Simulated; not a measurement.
## ZnO (P6_3mc): N_O, q = +1

How does the lattice of ZnO (P6_3mc) respond to N_O at charge +1, and which states lie at the filling edge? The model is a cell of 72 host atoms with 1 O taken out and 1 N put in.

Main program and level: unnamed code; plane-wave PAW DFT, r2SCAN; relaxation and single points of a defect supercell at fixed charge in a uniform background.

### Step 1. Starting point

The cell holds 72 atoms: 36 Zn, 35 O and 1 N. Cell: a = 9.705 Å, b = 9.705 Å, c = 10.424 Å, α = 90.0°, β = 90.0°, γ = 120.0°. It derives from ZnO (space group P6_3mc). Nearest the centre at fractional (0.556, 0.444, 0.440): N35 at 0.00 Å, Zn30 at 1.97 Å, Zn62 at 1.97 Å, Zn38 at 1.97 Å, Zn33 at 1.98 Å, O32 at 3.21 Å, O64 at 3.21 Å, O28 at 3.21 Å. The cell carries charge +1.

The host's dielectric constants go in as inputs: (5.30, 5.30, 5.34) for the electrons alone, (10.07, 10.07, 10.93) with the ions, from a response run on this crystal (DFPT, PBEsol) at that run's own cell.

The cell's shortest repeat is 9.7 Å.

### Step 2. Geometry, r2SCAN

Each atom starts 0.05 Å or so off its site in a random direction: a symmetric start keeps its symmetry, and would miss off-centre moves and Jahn–Teller distortions. Forces are taken at one point at (¼, ¼, ¼). The cell holds 1 electron fewer than the neutral one, with a uniform background that keeps it neutral on the whole.

The input, qp1.relax/input.yaml:

```yaml
crystal:
  lattice:
    - [9.70468648, 0.0, 0.0]
    - [-4.85234324, 8.40450503, 0.0]
    - [0.0, 0.0, 10.424417]
  atoms:
    - { symbol: Zn, position: [0.22222222, 0.11111111, 0.25020876] }
    - { symbol: Zn, position: [0.11111111, 0.22222222, 0.00020876] }
    - { symbol: O, position: [0.22222222, 0.11111111, 0.43994624] }
    - { symbol: O, position: [0.11111111, 0.22222222, 0.18994624] }
    - { symbol: Zn, position: [0.22222222, 0.11111111, 0.75020876] }
    - { symbol: Zn, position: [0.11111111, 0.22222222, 0.50020876] }
    - { symbol: O, position: [0.22222222, 0.11111111, 0.93994624] }
    - { symbol: O, position: [0.11111111, 0.22222222, 0.68994624] }
    - { symbol: Zn, position: [0.22222222, 0.44444444, 0.25020876] }
    - { symbol: Zn, position: [0.11111111, 0.55555556, 0.00020876] }
    - { symbol: O, position: [0.22222222, 0.44444444, 0.43994624] }
    - { symbol: O, position: [0.11111111, 0.55555556, 0.18994624] }
    - { symbol: Zn, position: [0.22222222, 0.44444444, 0.75020876] }
    - { symbol: Zn, position: [0.11111111, 0.55555556, 0.50020876] }
    - { symbol: O, position: [0.22222222, 0.44444444, 0.93994624] }
    - { symbol: O, position: [0.11111111, 0.55555556, 0.68994624] }
    - { symbol: Zn, position: [0.22222222, 0.77777778, 0.25020876] }
    - { symbol: Zn, position: [0.11111111, 0.88888889, 0.00020876] }
    - { symbol: O, position: [0.22222222, 0.77777778, 0.43994624] }
    - { symbol: O, position: [0.11111111, 0.88888889, 0.18994624] }
    - { symbol: Zn, position: [0.22222222, 0.77777778, 0.75020876] }
    - { symbol: Zn, position: [0.11111111, 0.88888889, 0.50020876] }
    - { symbol: O, position: [0.22222222, 0.77777778, 0.93994624] }
    - { symbol: O, position: [0.11111111, 0.88888889, 0.68994624] }
    - { symbol: Zn, position: [0.55555556, 0.11111111, 0.25020876] }
    - { symbol: Zn, position: [0.44444444, 0.22222222, 0.00020876] }
    - { symbol: O, position: [0.55555556, 0.11111111, 0.43994624] }
    - { symbol: O, position: [0.44444444, 0.22222222, 0.18994624] }
    - { symbol: Zn, position: [0.55555556, 0.11111111, 0.75020876] }
    - { symbol: Zn, position: [0.44444444, 0.22222222, 0.50020876] }
    - { symbol: O, position: [0.55555556, 0.11111111, 0.93994624] }
    - { symbol: O, position: [0.44444444, 0.22222222, 0.68994624] }
    - { symbol: Zn, position: [0.55555556, 0.44444444, 0.25020876] }
    - { symbol: Zn, position: [0.44444444, 0.55555556, 0.00020876] }
    - { symbol: "N", position: [0.55555556, 0.44444444, 0.43994624] }
    - { symbol: O, position: [0.44444444, 0.55555556, 0.18994624] }
    - { symbol: Zn, position: [0.55555556, 0.44444444, 0.75020876] }
    - { symbol: Zn, position: [0.44444444, 0.55555556, 0.50020876] }
    - { symbol: O, position: [0.55555556, 0.44444444, 0.93994624] }
    - { symbol: O, position: [0.44444444, 0.55555556, 0.68994624] }
    - { symbol: Zn, position: [0.55555556, 0.77777778, 0.25020876] }
    - { symbol: Zn, position: [0.44444444, 0.88888889, 0.00020876] }
    - { symbol: O, position: [0.55555556, 0.77777778, 0.43994624] }
    - { symbol: O, position: [0.44444444, 0.88888889, 0.18994624] }
    - { symbol: Zn, position: [0.55555556, 0.77777778, 0.75020876] }
    - { symbol: Zn, position: [0.44444444, 0.88888889, 0.50020876] }
    - { symbol: O, position: [0.55555556, 0.77777778, 0.93994624] }
    - { symbol: O, position: [0.44444444, 0.88888889, 0.68994624] }
    - { symbol: Zn, position: [0.88888889, 0.11111111, 0.25020876] }
    - { symbol: Zn, position: [0.77777778, 0.22222222, 0.00020876] }
    - { symbol: O, position: [0.88888889, 0.11111111, 0.43994624] }
    - { symbol: O, position: [0.77777778, 0.22222222, 0.18994624] }
    - { symbol: Zn, position: [0.88888889, 0.11111111, 0.75020876] }
    - { symbol: Zn, position: [0.77777778, 0.22222222, 0.50020876] }
    - { symbol: O, position: [0.88888889, 0.11111111, 0.93994624] }
    - { symbol: O, position: [0.77777778, 0.22222222, 0.68994624] }
    - { symbol: Zn, position: [0.88888889, 0.44444444, 0.25020876] }
    - { symbol: Zn, position: [0.77777778, 0.55555556, 0.00020876] }
    - { symbol: O, position: [0.88888889, 0.44444444, 0.43994624] }
    - { symbol: O, position: [0.77777778, 0.55555556, 0.18994624] }
    - { symbol: Zn, position: [0.88888889, 0.44444444, 0.75020876] }
    - { symbol: Zn, position: [0.77777778, 0.55555556, 0.50020876] }
    - { symbol: O, position: [0.88888889, 0.44444444, 0.93994624] }
    - { symbol: O, position: [0.77777778, 0.55555556, 0.68994624] }
    - { symbol: Zn, position: [0.88888889, 0.77777778, 0.25020876] }
    - { symbol: Zn, position: [0.77777778, 0.88888889, 0.00020876] }
    - { symbol: O, position: [0.88888889, 0.77777778, 0.43994624] }
    - { symbol: O, position: [0.77777778, 0.88888889, 0.18994624] }
    - { symbol: Zn, position: [0.88888889, 0.77777778, 0.75020876] }
    - { symbol: Zn, position: [0.77777778, 0.88888889, 0.50020876] }
    - { symbol: O, position: [0.88888889, 0.77777778, 0.93994624] }
    - { symbol: O, position: [0.77777778, 0.88888889, 0.68994624] }
  host:
    repeats: [3, 3, 2]
    atoms:
      - { symbol: Zn, position: [0.66666667, 0.33333333, 0.50041752] }
      - { symbol: Zn, position: [0.33333333, 0.66666667, 0.00041752] }
      - { symbol: O, position: [0.66666667, 0.33333333, 0.87989248] }
      - { symbol: O, position: [0.33333333, 0.66666667, 0.37989248] }
total_charge: 1
basis:
  ecutwfc: 500
  xc_grid: 2
hamiltonian:
  xc: r2scan
  pseudopotentials: { kind: paw, paw: { folder: soft_1 } }
kpoints:
  mp_grid: { grid: [1, 1, 1], shift: [0.25, 0.25, 0.25] }
scf:
  occupations: { method: fixed }
  max_iter: 100
output:
  forces: true
  charged_corrections:
    epsilon: [5.3, 5.3, 5.34]
    static_epsilon: [10.07, 10.07, 10.93]
    defect_position: [0.555556, 0.444444, 0.439946]
relax:
  f_tol: 0.02
  max_steps: 80
  random_displacement: { amplitude: 0.05, seed: 6963 }
checkpoint:
  write: "../qp1.relax.run"
  compress: false
  write_wavefunctions: true
  write_every: 100000
```

Run with:

```bash
dft run input.yaml --threads 4 --pin off --max-ram 15073MiB --backend cpu --events-out ev --progress --plain --runs-dir out
```

Numbers of over 12 decimals in the logs are rounded to 6 here.

What it wrote:

```text
[... repeated set-up lines and file paths are left out, and long positions are rounded to six places ...]
Engine: dft, aarch64-unknown-linux-gnu
Pseudopotentials: kind: paw
Pseudopotential: Zn, paw, valence charge 12, recommended cutoff 500 eV (meta_gga), soft_1/Zn.paw
Pseudopotential: O, paw, valence charge 6, recommended cutoff 500 eV (meta_gga), soft_1/O.paw
Pseudopotential: N, paw, valence charge 5, recommended cutoff 500 eV (meta_gga), soft_1/N.paw
Functional definition: r2SCAN
  parameter k0 = 0.174
  parameter k1 = 0.065
  parameter a1 = 4.9479
  exchange = r2scan_x(k0 = k0, k1 = k1, a1 = a1)
  correlation = r2scan_c
Crystal: 72 atoms, lattice volume = 850.248 Å³
Basis set: ecut = 500 eV, 21561 PW (Γ), exchange–correlation on 144×144×160 points (8 copies of the dense FFT grid, shifted against one another)
Bands: 395, of which v1, the nominal top of the filled ones, is band 323 counted from 1 (322 counted from 0)
Symmetry: 1 space group operations
k-points: 1
Non-local potential: Zn, projectors of the file, l = 0: 2, l = 1: 2, l = 2: 3, l = 3: 1
Non-local potential: O, projectors of the file, l = 0: 2, l = 1: 2, l = 2: 1
Non-local potential: N, projectors of the file, l = 0: 2, l = 1: 2, l = 2: 1
PAW form: soft (Blöchl's): semilocal exchange-correlation on the pseudo side does not see the compensation charge
PAW frozen core: Zn, regenerated for the run's functional (the file was generated under x = pbe(κ = 0.804, μ = 0.219515), c = pbe(β = 0.066725))
PAW frozen core: O, regenerated for the run's functional (the file was generated under x = pbe(κ = 0.804, μ = 0.219515), c = pbe(β = 0.066725))
PAW frozen core: N, regenerated for the run's functional (the file was generated under x = pbe(κ = 0.804, μ = 0.219515), c = pbe(β = 0.066725))
PAW one-centre angular grid: Zn, 590 points (default); XC on 160 Gauss nodes
PAW one-centre angular grid: O, 302 points (default); XC on 160 Gauss nodes
PAW one-centre angular grid: N, 302 points (default); XC on 160 Gauss nodes
Initial density: superposition of atomic densities (chi_scale 0.1, normalization cell, long waves kept (reshape's long-wave potential 0.20 eV rms))
Initial wavefunctions: pseudopotential atomic-orbital guess
Functional: x = r2scan, c = r2scan; τ floored in thin density (d = 2e-4 eV/Å³)
SCF iter   1: F=—  HF=-140059.948883 eV  |F-HF|=—  |Δ(HF+E_count)|=         —  Δρ=1.31e-1  dr2=8.82e1  dr2_τ=1.94e0  ethr=3.10e-3  ⟨swp⟩=4.0  Hψ=1437  notcnv=0  defer=70
preconditioner: auto → Resta (q_TF=auto, 2.606 Å⁻¹)  ε∞=5.8  [insulator: Δε(μ)=0.040 eV  Ē_g=14.844 eV  n_scr=242 (ndim 8)  ℏωp=32.4 eV  f_vac=0.000  ε∞_Penn≈5.8]
SCF iter   2: F=—  HF=-140038.931626 eV  |F-HF|=—  |Δ(HF+E_count)|=    2.10e1  Δρ=3.79e-2  dr2=1.12e1  dr2_τ=1.10e0  ethr=3.10e-3  ⟨swp⟩=3.0  Hψ=728  notcnv=0  defer=70
SCF iter   3: F=—  HF=-140037.931790 eV  |F-HF|=—  |Δ(HF+E_count)|=    1.00e0  Δρ=2.71e-2  dr2=8.74e0  dr2_τ=5.16e-1  ethr=1.74e-3  ⟨swp⟩=2.0  Hψ=721  notcnv=0  defer=70
SCF iter   4: F=—  HF=-140037.911752 eV  |F-HF|=—  |Δ(HF+E_count)|=   2.00e-2  Δρ=2.26e-2  dr2=5.30e0  dr2_τ=3.14e-1  ethr=1.35e-3  ⟨swp⟩=3.0  Hψ=621  notcnv=0  defer=70
SCF iter   5: F=—  HF=-140037.717148 eV  |F-HF|=—  |Δ(HF+E_count)|=   1.95e-1  Δρ=1.42e-2  dr2=1.51e0  dr2_τ=6.58e-2  ethr=8.21e-4  ⟨swp⟩=2.0  Hψ=721  notcnv=0  defer=70
SCF iter   6: F=—  HF=-140037.667475 eV  |F-HF|=—  |Δ(HF+E_count)|=   4.97e-2  Δρ=6.88e-3  dr2=2.51e-1  dr2_τ=7.78e-3  ethr=2.34e-4  ⟨swp⟩=2.0  Hψ=619  notcnv=0  defer=70
SCF iter   7: F=—  HF=-140037.781076 eV  |F-HF|=—  |Δ(HF+E_count)|=   1.14e-1  Δρ=1.10e-2  dr2=5.63e-1  dr2_τ=2.50e-2  ethr=3.89e-5  ⟨swp⟩=3.0  Hψ=649  notcnv=0  defer=70
SCF iter   8: F=—  HF=-140037.769189 eV  |F-HF|=—  |Δ(HF+E_count)|=   1.19e-2  Δρ=9.32e-3  dr2=4.22e-1  dr2_τ=1.32e-2  ethr=3.89e-5  ⟨swp⟩=2.0  Hψ=620  notcnv=0  defer=70
SCF iter   9: F=—  HF=-140037.749446 eV  |F-HF|=—  |Δ(HF+E_count)|=   1.97e-2  Δρ=4.40e-3  dr2=1.29e-1  dr2_τ=3.16e-3  ethr=3.89e-5  ⟨swp⟩=2.0  Hψ=432  notcnv=0  defer=69
SCF iter  10: F=—  HF=-140037.760374 eV  |F-HF|=—  |Δ(HF+E_count)|=   1.09e-2  Δρ=1.23e-2  dr2=1.02e0  dr2_τ=2.37e-2  ethr=2.00e-5  ⟨swp⟩=2.0  Hψ=620  notcnv=0  defer=70  recentre
SCF iter  11: F=—  HF=-140037.747645 eV  |F-HF|=—  |Δ(HF+E_count)|=   1.27e-2  Δρ=3.50e-3  dr2=7.97e-2  dr2_τ=1.61e-3  ethr=2.00e-5  ⟨swp⟩=2.0  Hψ=334  notcnv=0  defer=70
SCF iter  12: F=—  HF=-140037.746523 eV  |F-HF|=—  |Δ(HF+E_count)|=   1.12e-3  Δρ=2.80e-3  dr2=4.95e-2  dr2_τ=6.89e-4  ethr=1.23e-5  ⟨swp⟩=2.0  Hψ=331  notcnv=0  defer=67
SCF iter  13: F=—  HF=-140037.746057 eV  |F-HF|=—  |Δ(HF+E_count)|=   4.67e-4  Δρ=2.93e-3  dr2=4.17e-2  dr2_τ=1.16e-3  ethr=7.65e-6  ⟨swp⟩=2.0  Hψ=331  notcnv=0  defer=66
SCF iter  14: F=—  HF=-140037.745827 eV  |F-HF|=—  |Δ(HF+E_count)|=   2.29e-4  Δρ=1.67e-3  dr2=2.32e-2  dr2_τ=1.50e-3  ethr=6.45e-6  ⟨swp⟩=2.0  Hψ=619  notcnv=0  defer=65
SCF iter  15: F=—  HF=-140037.745376 eV  |F-HF|=—  |Δ(HF+E_count)|=   4.52e-4  Δρ=1.38e-3  dr2=1.25e-2  dr2_τ=1.13e-4  ethr=3.60e-6  ⟨swp⟩=2.0  Hψ=331  notcnv=0  defer=65
SCF iter  16: F=—  HF=-140037.745243 eV  |F-HF|=—  |Δ(HF+E_count)|=   1.32e-4  Δρ=1.06e-3  dr2=7.02e-3  dr2_τ=6.92e-5  ethr=1.94e-6  ⟨swp⟩=1.0  Hψ=330  notcnv=0  defer=65
SCF iter  17: F=—  HF=-140037.745879 eV  |F-HF|=—  |Δ(HF+E_count)|=   6.35e-4  Δρ=3.64e-4  dr2=7.36e-4  dr2_τ=1.90e-5  ethr=1.09e-6  ⟨swp⟩=1.0  Hψ=330  notcnv=0  defer=65
SCF iter  18: F=—  HF=-140037.745945 eV  |F-HF|=—  |Δ(HF+E_count)|=   6.60e-5  Δρ=1.32e-3  dr2=1.07e-2  dr2_τ=2.85e-4  ethr=1.14e-7  ⟨swp⟩=2.0  Hψ=618  notcnv=0  defer=65  recentre
SCF iter  19: F=—  HF=-140037.745867 eV  |F-HF|=—  |Δ(HF+E_count)|=   7.74e-5  Δρ=4.06e-4  dr2=1.02e-3  dr2_τ=2.23e-5  ethr=1.14e-7  ⟨swp⟩=2.0  Hψ=331  notcnv=0  defer=65
SCF iter  20: F=—  HF=-140037.745858 eV  |F-HF|=—  |Δ(HF+E_count)|=   9.18e-6  Δρ=2.00e-4  dr2=2.56e-4  dr2_τ=5.37e-6  ethr=1.14e-7  ⟨swp⟩=1.0  Hψ=330  notcnv=0  defer=65
SCF iter  21: F=-140037.745853 eV  HF=-140037.745854 eV  |F-HF|=6.79e-7  |Δ(HF+E_count)|=   4.16e-6  Δρ=1.79e-5  dr2=1.64e-6  dr2_τ=1.38e-7  ethr=1.55e-9  ⟨swp⟩=3.0  Hψ=1340  notcnv=0
SCF 1 converged in 21 iterations: F = -140037.745853 eV  dr2 = 1.64e-6
  greatest PAW one-centre occupation: 0.988 electrons in one spin orbital (limit 2), on the Zn atom at site 37 (counted from 0), in its partial waves of l = 2
relax step   1: F+E_penalty+E_count = -140037.74585333 eV  Δ(F+E_penalty+E_count) = +0.000e0 eV  max|allowed force component| = 1.022e0 eV/Å  Δτ_max = 0.0000 Å  (21 SCF iters, dr2 threshold 1.00e-5 eV, accepted)
[... the SCF cycles and remarks between the steps are left out from here to the last step ...]
[...]
relax step   4: F+E_penalty+E_count = -140038.85240914 eV  Δ(F+E_penalty+E_count) = -1.243e-2 eV  max|allowed force component| = 2.220e-1 eV/Å  Δτ_max = 0.0451 Å  (10 SCF iters, dr2 threshold 5.85e-5 eV, accepted)
relax step   5: F+E_penalty+E_count = -140038.86221546 eV  Δ(F+E_penalty+E_count) = -9.806e-3 eV  max|allowed force component| = 6.249e-2 eV/Å  Δτ_max = 0.0275 Å  (9 SCF iters, dr2 threshold 1.34e-5 eV, accepted)
relax step   6: F+E_penalty+E_count = -140038.85352105 eV  Δ(F+E_penalty+E_count) = +8.694e-3 eV  max|allowed force component| = 8.765e-2 eV/Å  Δτ_max = 0.0515 Å  (16 SCF iters, rejected (line search))
relax step   7: F+E_penalty+E_count = -140038.86389960 eV  Δ(F+E_penalty+E_count) = -1.684e-3 eV  max|allowed force component| = 2.446e-2 eV/Å  Δτ_max = 0.0199 Å  (14 SCF iters, accepted)
SCF iter   1: F=—  HF=-140038.862797 eV  |F-HF|=—  |Δ(HF+E_count)|=         —  Δρ=2.67e-3  dr2=4.40e-2  dr2_τ=1.44e-2  ethr=1.19e-5  ⟨swp⟩=5.0  Hψ=895  notcnv=0  defer=70
SCF iter   2: F=—  HF=-140038.874445 eV  |F-HF|=—  |Δ(HF+E_count)|=   1.16e-2  Δρ=5.48e-3  dr2=1.90e-1  dr2_τ=8.99e-3  ethr=6.80e-6  ⟨swp⟩=2.0  Hψ=721  notcnv=0  defer=70  recentre
SCF iter   3: F=—  HF=-140038.863716 eV  |F-HF|=—  |Δ(HF+E_count)|=   1.07e-2  Δρ=5.52e-4  dr2=1.39e-3  dr2_τ=1.43e-4  ethr=6.80e-6  ⟨swp⟩=2.0  Hψ=620  notcnv=0  defer=70
SCF iter   4: F=—  HF=-140038.863648 eV  |F-HF|=—  |Δ(HF+E_count)|=   6.76e-5  Δρ=3.91e-4  dr2=5.96e-4  dr2_τ=2.72e-5  ethr=2.15e-7  ⟨swp⟩=2.0  Hψ=331  notcnv=0  defer=65
SCF iter   5: F=—  HF=-140038.863672 eV  |F-HF|=—  |Δ(HF+E_count)|=   2.39e-5  Δρ=2.69e-4  dr2=7.44e-4  dr2_τ=3.68e-5  ethr=9.23e-8  ⟨swp⟩=2.0  Hψ=618  notcnv=0  defer=65
SCF iter   6: F=—  HF=-140038.863613 eV  |F-HF|=—  |Δ(HF+E_count)|=   5.96e-5  Δρ=6.50e-5  dr2=2.02e-5  dr2_τ=2.43e-6  ethr=9.23e-8  ⟨swp⟩=2.0  Hψ=618  notcnv=0  defer=65
SCF iter   7: F=—  HF=-140038.864303 eV  |F-HF|=—  |Δ(HF+E_count)|=   6.90e-4  Δρ=4.27e-5  dr2=1.08e-5  dr2_τ=4.59e-7  ethr=3.13e-9  ⟨swp⟩=2.0  Hψ=618  notcnv=0  defer=65
SCF iter   8: F=—  HF=-140038.864304 eV  |F-HF|=—  |Δ(HF+E_count)|=   6.10e-7  Δρ=1.72e-5  dr2=1.97e-6  dr2_τ=8.06e-8  ethr=1.68e-9  ⟨swp⟩=2.0  Hψ=331  notcnv=0  defer=65
SCF iter   9: F=—  HF=-140038.864304 eV  |F-HF|=—  |Δ(HF+E_count)|=   2.93e-7  Δρ=1.69e-5  dr2=1.94e-6  dr2_τ=5.57e-8  ethr=3.05e-10  ⟨swp⟩=2.0  Hψ=618  notcnv=0  defer=65
SCF iter  10: F=-140038.864304 eV  HF=-140038.864304 eV  |F-HF|=5.15e-8  |Δ(HF+E_count)|=   5.01e-8  Δρ=3.82e-6  dr2=9.53e-8  dr2_τ=5.99e-9  ethr=1.55e-11  ⟨swp⟩=3.0  Hψ=1518  notcnv=0
SCF 8 converged in 10 iterations: F = -140038.864304 eV  dr2 = 9.53e-8
relax step   8: F+E_penalty+E_count = -140038.86430375 eV  Δ(F+E_penalty+E_count) = -4.041e-4 eV  max|allowed force component| = 1.433e-2 eV/Å  Δτ_max = 0.0080 Å  (10 SCF iters, accepted)
NSCF: frozen V_eff on 1 k-points
the band table was solved once a step of the walk had ended and its energy, with any forces and stress, was formed, with the checks that follow a solve (1543 applications of the Hamiltonian). They found nothing against the state; [...]
iter 1 solved again at ethr=1.47e-11 eV; its pass at ethr=3.10e-3 eV (dr2=9.51e-8 eV) is discarded
SCF iter   1: F=—  HF=-140038.864304 eV  |F-HF|=—  |Δ(HF+E_count)|=         —  Δρ=3.82e-6  dr2=9.53e-8  dr2_τ=6.00e-9  ethr=1.47e-11  ⟨swp⟩=1.0  Hψ=1099  notcnv=0
SCF iter   2: F=-140038.864304 eV  HF=-140038.864304 eV  |F-HF|=5.06e-9  |Δ(HF+E_count)|=   1.86e-9  Δρ=2.21e-6  dr2=2.71e-8  dr2_τ=1.66e-9  ethr=1.47e-11  ⟨swp⟩=4.0  Hψ=1041  notcnv=0
SCF 9 converged in 2 iterations: F = -140038.864304 eV  dr2 = 2.71e-8
NSCF: frozen V_eff on 1 k-points
the band table was solved once a step of the walk had ended and its energy, with any forces and stress, was formed, with the checks that follow a solve (1119 applications of the Hamiltonian). They found nothing against the state; [...]
SCF converged after 2 iterations
Free energy (F): -140038.864304 eV
Harris-Foulkes:  -140038.864304 eV  (|F-HF|=5.06e-9)
Internal energy: -140038.864304 eV  (E = F + TS)
E sigma→0 (E₀):  -140038.864304 eV
Fermi energy:    6.779008 eV
--- Per-component energies (eV) ---
  E_band       = 831.606387
  E_kinetic    = 11275.137053
  E_local      = -79821.713970  (includes V_loc(G=0)·N_el)
  E_nonlocal   = 31767.852880
  E_hartree    = 30074.161027
  E_xc         = -5022.979624
  E_vxc        = -5453.538019  (∫ρ·V_xc dr)
  E_paw        = -74948.632292  (= ΣΔE_a)
  E_vpaw       = -17405.474721  (= ΣTr[D̂ρ^β])
  E_aug_tail   = 0.011513  (compensation charges beyond the density's cutoff)
  E_vtau       = 321.009023  (kinetic-family band-sum trace: ∫τ·v_τ [+ j·A + Jᵃ·Aᵃ] dr)
  E_ewald      = -53354.979179
  E_core_change = -7.721711  (= ΣΔE_core)
  E_smearing   = -0.000000  (= −TS)
  E_closure    = -0.000000  (closes the sum)
  E_deformation_potential = 14.141730  (in the stress; not in F)
  Σ components = -140038.864304   (vs F -140038.864304, Δ=0.00e0)
--- Forces (eV/Å), atoms counted from 1 ---
  atom   1  Zn    -0.00194844    -0.00030779     0.00116582
  atom   2  Zn     0.00241641     0.00157010     0.00014075
  [... 25 atoms left out ...]
  atom  28  O     -0.00039097     0.00552797    -0.00022152
  [... 1 atom left out ...]
  atom  30  Zn    -0.00122405     0.00251712     0.01454258
  [... 1 atom left out ...]
  atom  32  O      0.00308089    -0.00362411    -0.00028191
  atom  33  Zn     0.00001897     0.00484134     0.00095301
  [... 1 atom left out ...]
  atom  35  N      0.00057403    -0.00167754    -0.00528412
  [... 2 atoms left out ...]
  atom  38  Zn    -0.00444925    -0.00628271     0.00128994
  [... 1 atom left out ...]
  atom  40  O      0.00172557     0.00130589    -0.00398408
  [... 19 atoms left out ...]
  atom  60  O     -0.00222424     0.00039628    -0.00373340
  [... 1 atom left out ...]
  atom  62  Zn     0.00670946    -0.00313442     0.00210321
  [... 1 atom left out ...]
  atom  64  O     -0.00132766    -0.00011788     0.00038247
  [... 8 atoms left out ...]
  max |Σ_I F_I| component: 1.80e-2 eV/Å
--- Charged-cell corrections in eV (Makov–Payne, q = +1.000 e, ε = [10.070, 10.070, 10.930]) ---
  F (periodic)     = -140038.864304  (uncorrected; the corrections below are reported, never added to it)
  E_corr1          = +0.209311  (monopole, q²α_M/2ε̄L, of the cell on which ε is isotropic)
  F Makov-Payne    = -140038.654993  (F + E_corr1; no measured alignment; for a localised charge, not one spread in a band: unchecked)
  no potential alignment in this run, which stands beside a crystal: run the host's input off dft write-host-input, and read the two finished runs by dft place-levels (neither reads a slab, a wire or a sheet, whose cell leaves a vacuum)
--- Band table (eV) ---
  k-point 0: bands = ["-12.1157", "-12.0057", "-11.9758", "-11.9360", [... 387 left out ...] "17.5370", "17.7656", "17.8120", "17.8174"]
--- Relaxed structure (8 steps of the walk, 7 accepted, 0 SCFs on fresh bases) ---
  F+E_penalty+E_count = -140038.86430375 eV   max|allowed force component| = 1.433e-2 eV/Å
  atoms:
    - { symbol: Zn, position: [0.223437, 0.110592, 0.248827] }
    - { symbol: Zn, position: [0.110797, 0.221564, 0.000673] }
    [... 25 atoms left out ...]
    - { symbol: O, position: [0.445077, 0.220974, 0.186783] }
    [... 1 atom left out ...]
    - { symbol: Zn, position: [0.440833, 0.225159, 0.496508] }
    [... 1 atom left out ...]
    - { symbol: O, position: [0.443802, 0.221785, 0.687603] }
    - { symbol: Zn, position: [0.558038, 0.441912, 0.254273] }
    [... 1 atom left out ...]
    - { symbol: N, position: [0.555374, 0.444772, 0.440199] }
    [... 2 atoms left out ...]
    - { symbol: Zn, position: [0.446527, 0.553339, 0.504959] }
    [... 1 atom left out ...]
    - { symbol: O, position: [0.443248, 0.557504, 0.693073] }
    [... 19 atoms left out ...]
    - { symbol: O, position: [0.779069, 0.555284, 0.186742] }
    [... 1 atom left out ...]
    - { symbol: Zn, position: [0.774754, 0.559620, 0.496381] }
    [... 1 atom left out ...]
    - { symbol: O, position: [0.778817, 0.557162, 0.687585] }
    [... 8 atoms left out ...]
```

It took 5.3 min on 4 threads of Arm Neoverse V2, shared host; peak memory 2.8 GiB.

[end of part 1 of 2]

[Logs are printed without paths, hosts, clocks, repeated set-up lines and the standing remarks that a program may print on its own settings, such as how far it seeks lower states.]

[Hosts, paths, dates, database ids (printed as entryN), source tags and the programs' standing remarks are cut or masked in the printed files.]

[A defect's name tells the site on which it was built; relaxed atoms can leave that site.]

[For some hosts the program warned that the k-mesh of the response run may be too coarse for force constants and the static dielectric constant; such warnings are not shown here.]
